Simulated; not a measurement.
```cif
data_sccd
_symmetry_space_group_name_H-M 'Pm-3m'
_symmetry_Int_Tables_number 221
_cell_length_a 3.4854
_cell_length_b 3.4854
_cell_length_c 3.4854
_cell_angle_alpha 90.000
_cell_angle_beta 90.000
_cell_angle_gamma 90.000
_cell_volume 42.34
loop_
_atom_site_label
_atom_site_type_symbol
_atom_site_symmetry_multiplicity
_atom_site_Wyckoff_symbol
_atom_site_fract_x
_atom_site_fract_y
_atom_site_fract_z
_atom_site_occupancy
Sc1 Sc 1 b 0.50000 0.50000 0.50000 1
Cd1 Cd 1 a 0.00000 0.00000 0.00000 1
_calc_subject 'ScCd (Pm-3m): relaxing the cell for a phonon run'
_calc_method 'DFT PBEsol, scalar-relativistic, plane waves, PAW; PAW set soft_1'
_calc_program 'unnamed code'
_calc_settings_of_one_run 'cutoff 420 eV, 12×12×12 k-mesh, Methfessel-Paxton occupations, smearing width 0.2 eV, PAW set soft 1'
_calc_cost '3 runs, 8.6 s in all on 4 threads of Arm Neoverse V1, shared host (the runs of this entry)'
_calc_notes 'The runs are without spin polarisation, although the cell has an odd electron count. The PAW files were made for PBE and serve the other functionals too.'
_calc_space_group_after_relaxation_within_0p01_a 'Pm-3m'
_calc_lattice_constant_a '3.485 Å'
_calc_lattice_constant_b '3.485 Å'
_calc_lattice_constant_c '3.485 Å'
_calc_volume_per_atom '21.2 Å³'
```

[Logs are printed without paths, hosts, clocks, repeated set-up lines and the standing remarks that a program may print on its own settings, such as how far it seeks lower states.]

[Hosts, paths, dates, database ids (printed as entryN), source tags and the programs' standing remarks are cut or masked in the printed files.]
